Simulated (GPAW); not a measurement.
# PbI2 (P-3m1): G0W0 on several meshes in GPAW

How does the mesh move the gap of PbI2 (P-3m1)?

Calculated with GPAW 26.7.0; PBE and many-body steps on it, plane waves.

### Step 1. Set-up

The structure is trigonal, space group P-3m1 (No. 164). The conventional cell has a = 4.555 Å, b = 4.555 Å, c = 6.977 Å, α = 90.00°, β = 90.00°, γ = 120.00°. Nearest to Pb lie 6 I at 3.21 Å. Nearest to I lie 3 Pb at 3.21 Å. Farther neighbours and most contacts between anions are not listed.

Structure file:

```cif
data_structure
_symmetry_space_group_name_H-M 'P-3m1'
_symmetry_Int_Tables_number 164
_cell_length_a 4.5550
_cell_length_b 4.5550
_cell_length_c 6.9770
_cell_angle_alpha 90.000
_cell_angle_beta 90.000
_cell_angle_gamma 120.000
_cell_volume 125.36
loop_
_atom_site_label
_atom_site_type_symbol
_atom_site_symmetry_multiplicity
_atom_site_Wyckoff_symbol
_atom_site_fract_x
_atom_site_fract_y
_atom_site_fract_z
_atom_site_occupancy
Pb1 Pb 1 a 0.00000 0.00000 0.00000 1
I1 I 2 d 0.33333 0.66667 0.26500 1
```

The cell and positions come from the Crystallography Open Database and are kept as given unless a step says otherwise. Spin-orbit coupling is left out unless a step names it.

### Step 2. Empty states on the mesh, 3×3×4 mesh, 815 bands

This step: GPAW 26.7.0; DFT, PBE, plane waves, PAW.

The sums over transitions need many empty states on a uniform mesh; this step solves for them.

run.py reads:

```python
import json
import numpy as np
from gpaw.mpi import world
from gpaw import GPAW

calc = GPAW('gs.gpw').fixed_density(kpts={'size': (3, 3, 4), 'gamma': True},
    parallel={'domain': 1, 'band': 1},
    txt='nscf.txt')
calc.diagonalize_full_hamiltonian(nbands=815)
calc.write('full.gpw', mode='all')
res = {}
kpts = calc.get_ibz_k_points()
res['kpts'] = kpts
res['eigenvalues'] = [calc.get_eigenvalues(kpt=k) for k in range(len(kpts))]
res['n_electrons'] = calc.get_number_of_electrons()

if world.rank == 0:
    with open('result.json', 'w') as f:
        json.dump(res, f, default=lambda x: x.tolist())
```

Launch:

```console
> mpirun -n 4 gpaw python run.py
```

Numbers of over 12 decimals in the logs are rounded to 6 here.

The program printed:

```text
Diagonalizing LCAO Hamiltonian
Converting LCAO to pw mode
convergence criteria:
- Maximum integral of absolute [eigenst]ate change: 4e-08 eV^2 / valence electron
maximum number of iterations: 100

SCF iterations
|iter     |     time |      energy | eigst |  dens |
|iter:   1|  |             | +1.09 |       |
|iter:   2|  |             | -0.02 |       |
|iter:   3|  |             | -1.21 |       |
[...]
|iter:   9|  |             | -6.43 |       |
|iter:  10|  |             | -7.19 |       |
|iter:  11|  |             | -7.81c|       |
SCF steps: 11
  __  _  _
 | _ |_)|_||  |
 |__||  | ||/\| - 26.7.0

Input parameters:
  mode=PW(ecut=450.000000),
  convergence={'density': 1e-06, 'bands': -3},
  gpts=array([24, 24, 35]),
  kpts=MonkhorstPack(size=(3, 3, 4), gamma=True),
  maxiter=100,
  nbands=21,
  occupations=Occupations(name='fermi-dirac', width=0.001, fixmagmom=False),
  parallel={'domain': 1, 'band': 1},
  xc=XC(name='PBE')
Matrix size: 2712x2712
# Writing to full.gpw (mode='all')
  [... matrices ...]

timing:  # [seconds]
  Total: 64.131  # ━━━━━━━━━━━━━━━━━━━━━━━━━━━━━━━━━━━━━━━━━━━━━━━━━━━━━━━━━━
```

Run time: 70 s. Hardware: 4 MPI ranks of Arm Neoverse V1, shared host; peak memory 3.2 GiB; 4.6 min of CPU time.

Numbers from this step:

* gap: 2.196 eV
* k of the valence top: 0, 0, 0.5
* k of the conduction bottom: 0, 0, 0.5
* least direct gap: 2.196 eV
* k points computed: 10
* lowest point of the top converged band, above the valence top: 191.8154 eV

On this mesh the gap is 2.196 eV.

### Step 3. 3×3×4

Now the one-shot GW correction: screening in the RPA, then the self-energy of the levels asked for.

This step: G0W0 on PBE, plane waves, PAW.

run.py reads:

```python
import json
import numpy as np
from gpaw.mpi import world
from gpaw.response.g0w0 import G0W0

gw = G0W0('full.gpw',
    filename='gw',
    kpts=[0, 2],
    bands=(12, 16),
    ecut=120,
    nbands=374,
    integrate_gamma='WS',
    ppa=True)
gw.calculate()
res = {mode: {k: v for k, v in r.items() if k != 'sigma_eskwn'}
       for mode, r in gw.all_results.items()}

if world.rank == 0:
    with open('result.json', 'w') as f:
        json.dump(res, f, default=lambda x: x.tolist())
```

Launch:

```console
> mpirun -n 4 gpaw python run.py
```

The program printed:

```text
Using integrator: PointIntegrator
FrequencyGridDescriptor(from 0.000+0.000j to 0.000+27.211j eV, 2 points)
Nonperiodic BCs:  [False False False]
Using integrator: PointIntegrator
FrequencyGridDescriptor(from 0.000+0.000j to 0.000+27.211j eV, 2 points)
Nonperiodic BCs:  [False False False]
  ___  _ _ _
 |   || | | |
 | | || | | |
 |__ ||_____|
 |___|

BZ k-points: Symmetries present (total): 12

  [... matrices ...]
36 k-points: 3 x 3 x 4 Monkhorst-Pack grid + [0.000000,0.000000,1/8]
10 k-points in the irreducible part of the Brillouin zone
       k-points in crystal coordinates                weights
   0:     0.00000000    0.00000000    0.00000000          1/36
   1:     0.00000000    0.00000000    0.25000000          2/36
   2:     0.00000000    0.00000000    0.50000000          1/36
   3:     0.33333333    0.00000000   -0.25000000          6/36
   4:     0.33333333    0.00000000    0.00000000          6/36
   5:     0.33333333    0.00000000    0.25000000          6/36
   6:     0.33333333    0.00000000    0.50000000          6/36
   7:     0.33333333    0.33333333    0.00000000          2/36
   8:     0.33333333    0.33333333    0.25000000          4/36
   9:     0.33333333    0.33333333    0.50000000          2/36

Distributing spins, k-points and bands (1 x 2 x 4) over 4 processes
Number of blocks: 1

Quasi particle states:
k-points (IBZ indices): [0, 2]
Band range: (12, 16)
  [... matrices ...]
Computational parameters:
Plane wave cut-off: 120 eV
Number of bands: 374
Coulomb cutoff: None
Broadening: 0.1 eV

fxc modes: GW
Kernel: RPA
Using Godby-Needs plasmon-pole approximation:
  Fitting energy: i*E0, E0 = 1.000 Hartree
Summing all q:

Calculating screened Coulomb potential
No Coulomb truncation
FrequencyGridDescriptor(from 0.000+0.000j to 0.000+27.211j eV, 2 points)
Removing empty qpoint cache files...

Calculating chi0 body with:
    Ground state adapter containing:
    Number of spins: 1
    Number of kpoints: 36
    Number of irreducible kpoints: 10
    Number of completely occupied states: 14
    Number of partially occupied states: 14
    Occupied states memory: 4.306640625 M / cpu

    Linear response parametrization:
    q_c: [0.0, 0.0, 0.0]
    Number of frequency points: 2
    Planewave cutoff: 120.0
    Number of bands: 374
    Number of planewaves: 379
    Broadening (eta): 1e-06
    comm.size: 4
    kncomm.size: 4
    blockcomm.size: 1

    Memory estimate of potentially large arrays:
        chi0_wGG: 4.383575 M / cpu
Integrating chi0 body.

Symmetries of q_c:
    Direct symmetries (Uq -> q): 12
    Indirect symmetries (TUq -> q): 0
In total 12 allowed symmetries.

  [... matrices ...]
10 groups of equivalent kpoints. 72.222222% reduction.

Integral kind: response function
Integrating chi0 head and wings.

Symmetries of q_c:
    Direct symmetries (Uq -> q): 12
    Indirect symmetries (TUq -> q): 0
In total 12 allowed symmetries.

  [... matrices ...]
10 groups of equivalent kpoints. 72.222222% reduction.

Integral kind: response function wings

Calculating chi0 body with:
    Ground state adapter containing:
    Number of spins: 1
    Number of kpoints: 36
    Number of irreducible kpoints: 10
    Number of completely occupied states: 14
    Number of partially occupied states: 14
    Occupied states memory: 4.306640625 M / cpu

[... the further q-points ...]

Results:
f:      Occupation numbers
eps:     KS-eigenvalues [eV]
vxc:     KS vxc [eV]
exx:     Exact exchange [eV]
sigma:   Self-energies [eV]
dsigma:  Self-energy derivatives
Z:       Renormalization factors
qp:      QP-energies [eV]

k-point 0 (0): (0.000, 0.000, 0.000)                GW
band       f     eps     vxc     exx   sigma  dsigma       Z      qp
                                                                   GW
  12   1.000   1.761 -14.513 -17.400   1.778  -0.275   0.784   0.891
  13   1.000   1.986 -14.620 -17.270   1.663  -0.273   0.786   1.210
  14   0.000   5.152 -11.101  -7.428  -3.378  -0.232   0.812   5.392
  15   0.000   6.051 -12.349  -8.498  -3.446  -0.239   0.807   6.378

k-point 1 (2): (0.000, 0.000, 0.500)                GW
band       f     eps     vxc     exx   sigma  dsigma       Z      qp
                                                                   GW
  12   1.000   1.938 -14.719 -17.517   1.719  -0.272   0.786   1.090
  13   1.000   2.718 -15.313 -17.194   1.056  -0.257   0.795   2.062
  14   0.000   4.914 -10.973  -7.319  -3.368  -0.227   0.815   5.147
  15   0.000   5.860 -12.015  -8.258  -3.391  -0.236   0.809   6.157
```

It took 3.7 min on 4 MPI ranks; peak memory 2.1 GiB; 15 min of CPU time.

Numbers from this step:

```yaml
g0w0_gap_on_the_points_computed: 3.085 eV
least_direct_g0w0_gap_on_the_computed_points: 3.085 eV
z_at_the_valence_top: 0.7954
z_at_the_conduction_bottom: 0.8148
starting_gap_on_the_mesh: 2.196 eV
k_of_the_valence_top: 0, 0, 0.5
k_of_the_conduction_bottom: 0, 0, 0.5
```

The gap on the mesh goes from 2.20 eV to 3.09 eV, a correction of +0.89 eV.

### Step 4. Empty states on the mesh, 3×3×2 mesh, 384 bands

This step: DFT, PBE, plane waves, PAW.

run.py reads:

```python
import json
import numpy as np
from gpaw.mpi import world
from gpaw import GPAW

calc = GPAW('gs.gpw').fixed_density(kpts={'size': (3, 3, 2), 'gamma': True},
    parallel={'domain': 1, 'band': 1},
    txt='nscf.txt')
calc.diagonalize_full_hamiltonian(nbands=384)
calc.write('full.gpw', mode='all')
res = {}
kpts = calc.get_ibz_k_points()
res['kpts'] = kpts
res['eigenvalues'] = [calc.get_eigenvalues(kpt=k) for k in range(len(kpts))]
res['n_electrons'] = calc.get_number_of_electrons()

if world.rank == 0:
    with open('result.json', 'w') as f:
        json.dump(res, f, default=lambda x: x.tolist())
```

Launch:

```console
> mpirun -n 4 gpaw python run.py
```

The program printed:

```text
Diagonalizing LCAO Hamiltonian
Converting LCAO to pw mode
convergence criteria:
- Maximum integral of absolute [eigenst]ate change: 4e-08 eV^2 / valence electron
maximum number of iterations: 100

SCF iterations
|iter     |     time |      energy | eigst |  dens |
|iter:   1|  |             | +1.07 |       |
|iter:   2|  |             | -0.03 |       |
|iter:   3|  |             | -1.09 |       |
[...]
|iter:   9|  |             | -6.23 |       |
|iter:  10|  |             | -6.96 |       |
|iter:  11|  |             | -7.61c|       |
SCF steps: 11
  __  _  _
 | _ |_)|_||  |
 |__||  | ||/\| - 26.7.0

Input parameters:
  mode=PW(ecut=450.000000),
  convergence={'density': 1e-06, 'bands': -3},
  gpts=array([24, 24, 35]),
  kpts=MonkhorstPack(size=(3, 3, 2), gamma=True),
  maxiter=100,
  nbands=21,
  occupations=Occupations(name='fermi-dirac', width=0.001, fixmagmom=False),
  parallel={'domain': 1, 'band': 1},
  xc=XC(name='PBE')
Matrix size: 2683x2683
# Writing to full.gpw (mode='all')
  [... matrices ...]

timing:  # [seconds]
  Total: 38.260  # ━━━━━━━━━━━━━━━━━━━━━━━━━━━━━━━━━━━━━━━━━━━━━━━━━━━━━━━━━━
```

The job ended after 43 s (4 MPI ranks; peak memory 2.6 GiB; 2.8 min of CPU time).

Numbers from this step:

- gap: 2.196 eV
- k of the valence top: 0, 0, 0.5
- k of the conduction bottom: 0, 0, 0.5
- least direct gap: 2.196 eV
- k points computed: 6
- lowest point of the top converged band, above the valence top: 111.9983 eV

On this mesh the gap is 2.196 eV.

### Step 5. 3×3×2

This step: G0W0 on PBE, plane waves, PAW.

run.py reads:

```python
import json
import numpy as np
from gpaw.mpi import world
from gpaw.response.g0w0 import G0W0

gw = G0W0('full.gpw',
    filename='gw',
    kpts=[0, 1],
    bands=(12, 16),
    ecut=120,
    nbands=374,
    integrate_gamma='WS',
    ppa=True)
gw.calculate()
res = {mode: {k: v for k, v in r.items() if k != 'sigma_eskwn'}
       for mode, r in gw.all_results.items()}

if world.rank == 0:
    with open('result.json', 'w') as f:
        json.dump(res, f, default=lambda x: x.tolist())
```

Launch:

```console
> mpirun -n 4 gpaw python run.py
```

The program printed:

```text
Using integrator: PointIntegrator
FrequencyGridDescriptor(from 0.000+0.000j to 0.000+27.211j eV, 2 points)
Nonperiodic BCs:  [False False False]
Using integrator: PointIntegrator
FrequencyGridDescriptor(from 0.000+0.000j to 0.000+27.211j eV, 2 points)
Nonperiodic BCs:  [False False False]
  ___  _ _ _
 |   || | | |
 | | || | | |
 |__ ||_____|
 |___|

BZ k-points: Symmetries present (total): 12

  [... matrices ...]
18 k-points: 3 x 3 x 2 Monkhorst-Pack grid + [0.000000,0.000000,1/4]
6 k-points in the irreducible part of the Brillouin zone
       k-points in crystal coordinates                weights
   0:     0.00000000    0.00000000    0.00000000          1/18
   1:     0.00000000    0.00000000    0.50000000          1/18
   2:     0.33333333    0.00000000    0.00000000          6/18
   3:     0.33333333    0.00000000    0.50000000          6/18
   4:     0.33333333    0.33333333    0.00000000          2/18
   5:     0.33333333    0.33333333    0.50000000          2/18

Distributing spins, k-points and bands (1 x 2 x 4) over 4 processes
Number of blocks: 1

Quasi particle states:
k-points (IBZ indices): [0, 1]
Band range: (12, 16)
  [... matrices ...]
Computational parameters:
Plane wave cut-off: 120 eV
Number of bands: 374
Coulomb cutoff: None
Broadening: 0.1 eV

fxc modes: GW
Kernel: RPA
Using Godby-Needs plasmon-pole approximation:
  Fitting energy: i*E0, E0 = 1.000 Hartree
Summing all q:

Calculating screened Coulomb potential
No Coulomb truncation
FrequencyGridDescriptor(from 0.000+0.000j to 0.000+27.211j eV, 2 points)
Removing empty qpoint cache files...

Calculating chi0 body with:
    Ground state adapter containing:
    Number of spins: 1
    Number of kpoints: 18
    Number of irreducible kpoints: 6
    Number of completely occupied states: 14
[...]
q_c: [0.0, 0.0, 0.0]
    Number of frequency points: 2
    Planewave cutoff: 120.0
    Number of bands: 374
    Number of planewaves: 379
    Broadening (eta): 1e-06
    comm.size: 4
    kncomm.size: 4
    blockcomm.size: 1

    Memory estimate of potentially large arrays:
        chi0_wGG: 4.383575 M / cpu
Integrating chi0 body.

Symmetries of q_c:
    Direct symmetries (Uq -> q): 12
    Indirect symmetries (TUq -> q): 0
In total 12 allowed symmetries.

  [... matrices ...]
6 groups of equivalent kpoints. 66.666667% reduction.

Integral kind: response function
Integrating chi0 head and wings.

Symmetries of q_c:
    Direct symmetries (Uq -> q): 12
    Indirect symmetries (TUq -> q): 0
In total 12 allowed symmetries.

  [... matrices ...]
6 groups of equivalent kpoints. 66.666667% reduction.

Integral kind: response function wings

Calculating chi0 body with:
    Ground state adapter containing:
    Number of spins: 1
    Number of kpoints: 18
    Number of irreducible kpoints: 6
    Number of completely occupied states: 14
    Number of partially occupied states: 14
    Occupied states memory: 4.306640625 M / cpu

[... the further q-points ...]

Results:
f:      Occupation numbers
eps:     KS-eigenvalues [eV]
vxc:     KS vxc [eV]
exx:     Exact exchange [eV]
sigma:   Self-energies [eV]
dsigma:  Self-energy derivatives
Z:       Renormalization factors
qp:      QP-energies [eV]

k-point 0 (0): (0.000, 0.000, 0.000)                GW
band       f     eps     vxc     exx   sigma  dsigma       Z      qp
                                                                   GW
  12   1.000   1.761 -14.513 -17.404   1.791  -0.277   0.783   0.900
  13   1.000   1.986 -14.620 -17.272   1.676  -0.274   0.785   1.220
  14   0.000   5.152 -11.101  -7.430  -3.386  -0.233   0.811   5.383
[...]
k-point 1 (1): (0.000, 0.000, 0.500)                GW
band       f     eps     vxc     exx   sigma  dsigma       Z      qp
                                                                   GW
[...]
14   0.000   4.914 -10.973  -7.298  -3.399  -0.229   0.814   5.139
  15   0.000   5.860 -12.015  -8.253  -3.406  -0.237   0.809   6.148
```

Run time: 95 s. Hardware: 4 MPI ranks; peak memory 1.8 GiB; 6.3 min of CPU time.

This step gave:

- G0W0 gap on the points computed: 3.070 eV
- least direct G0W0 gap on the computed points: 3.070 eV
- Z at the valence top: 0.7945
- Z at the conduction bottom: 0.8138
- starting gap on the mesh: 2.196 eV
- k of the valence top: 0, 0, 0.5
- k of the conduction bottom: 0, 0, 0.5

Against G0W0 in GPAW (3×3×4 mesh, 374 bands, screening to 120 eV, Godby-Needs plasmon pole), the gap moves by −0.015 eV.

### Step 6. The runs together

Times are wall times on 4 MPI ranks of Arm Neoverse V1, shared host, good to a factor of about two.

```tsv
run	mesh	bands	screening cutoff (eV)	DFT gap (eV)	gap on the mesh (eV)	direct (eV)	time
3×3×4	3×3×4	374	120	2.196	3.085	3.085	3.7 min
3×3×2	3×3×2	374	120	2.196	3.070	3.070	95 s
```

### Step 7. What came out

| Quantity | Value |
| --- | --- |
| 3×3×4 | 3.085 eV |
| 3×3×2 | 3.070 eV |
| known limits | not at the basis limit; no spin-orbit coupling; coarse k mesh |

**Reading.** 3×3×2: −0.015 eV against 3×3×4. Bands and cutoff are finite, so the gap is not at the basis limit. The miss can reach some tenths of an eV and take either sign; the mesh is an error of its own. These stock PAW sets were not made for GW; the filled d or f shell of I lies in the frozen core, which bears on start and correction. In the G0W0 runs levels were corrected at 2 k points alone, so a gap called «on the mesh» is the least over those, and an edge elsewhere would be missed. The 3×3×4 mesh is coarse for this cell, which bears on the long-range parts of exchange and screening. Where an edge is built on 6p states of lead, bismuth or thallium, scalar-relativistic gaps usually stand too wide, by a few tenths to over one eV. The many-body steps are scalar-relativistic: spin-orbit coupling is not in them.

[Paths, hosts, dates, memory and timing lines, banners, echoed tables and standing remarks are left out of the program output.]

[Logs are printed without paths, hosts, clocks, repeated set-up lines and the standing remarks that a program may print on its own settings, such as how far it seeks lower states.]

[Runs of the session that timed out or met a known fault of the program may be left out.]

[Hosts, paths, dates, database ids (printed as entryN), source tags and the programs' standing remarks are cut or masked in the printed files.]
